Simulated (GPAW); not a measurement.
Computed results, one entry a study.

**Quasiparticle gap of HgS (Cinnabar) in GPAW**

The structure is trigonal, space group P3_221 (No. 154). The conventional cell has a = 4.145 Å, b = 4.145 Å, c = 9.496 Å, α = 90.00°, β = 90.00°, γ = 120.00°. Hg has 2 S at 2.37 Å nearest. Nearest to S lie 2 Hg at 2.37 Å. Farther neighbours and most contacts between anions are not listed.

```yaml
method: DFT, PBE, plane waves, PAW (and 1 further level or step)
program: GPAW 26.7.0
settings_of_one_run: cutoff 450 eV, GPAW PAW setups 1.2.1 data release, 3×3×2 k-mesh, nbands 123
cost: 4 runs, 2.2 min in all on 4 MPI ranks of Intel Xeon Platinum 8488C (Sapphire Rapids), shared host (the runs of this entry)
notes: The cell and positions come from the Crystallography Open Database and are kept as given unless a step says otherwise. Limits: no spin-orbit coupling. Only 1 of the mesh’s irreducible points was corrected, so a valley elsewhere could overtake. Bands and cutoff are finite, so the gap is not at the basis limit. The miss can reach some tenths of an eV and take either sign; the mesh is an error of its own. The 3×3×2 mesh is coarse for this cell, which bears on the long-range parts of exchange and screening.
pbe_gap: 1.44 eV, indirect (only 34 meV under the direct gap)
g0w0_gap_on_the_mesh: 2.31 eV
g0w0_gap_over_the_zone_rigid_shift: 2.27 eV
gw_settings: 3×3×2 mesh, 113 bands, screening to 50 eV, Godby-Needs plasmon pole
known_limits: not at the basis limit; no spin-orbit coupling; coarse k mesh
```

G0W0 moves the gap on the mesh from 1.47 eV to 2.31 eV (+0.84 eV), with Z of 0.78 and 0.80 at the edges. The mesh misses the band edges by 0.03 eV in all; a rigid shift gives 2.27 eV for the zone.

[Paths, hosts, dates, memory and timing lines, banners, echoed tables and standing remarks are left out of the program output.]

[Logs are printed without paths, hosts, clocks, repeated set-up lines and the standing remarks that a program may print on its own settings, such as how far it seeks lower states.]

[Runs of the session that timed out or met a known fault of the program may be left out.]

[Hosts, paths, dates, database ids (printed as entryN), source tags and the programs' standing remarks are cut or masked in the printed files.]
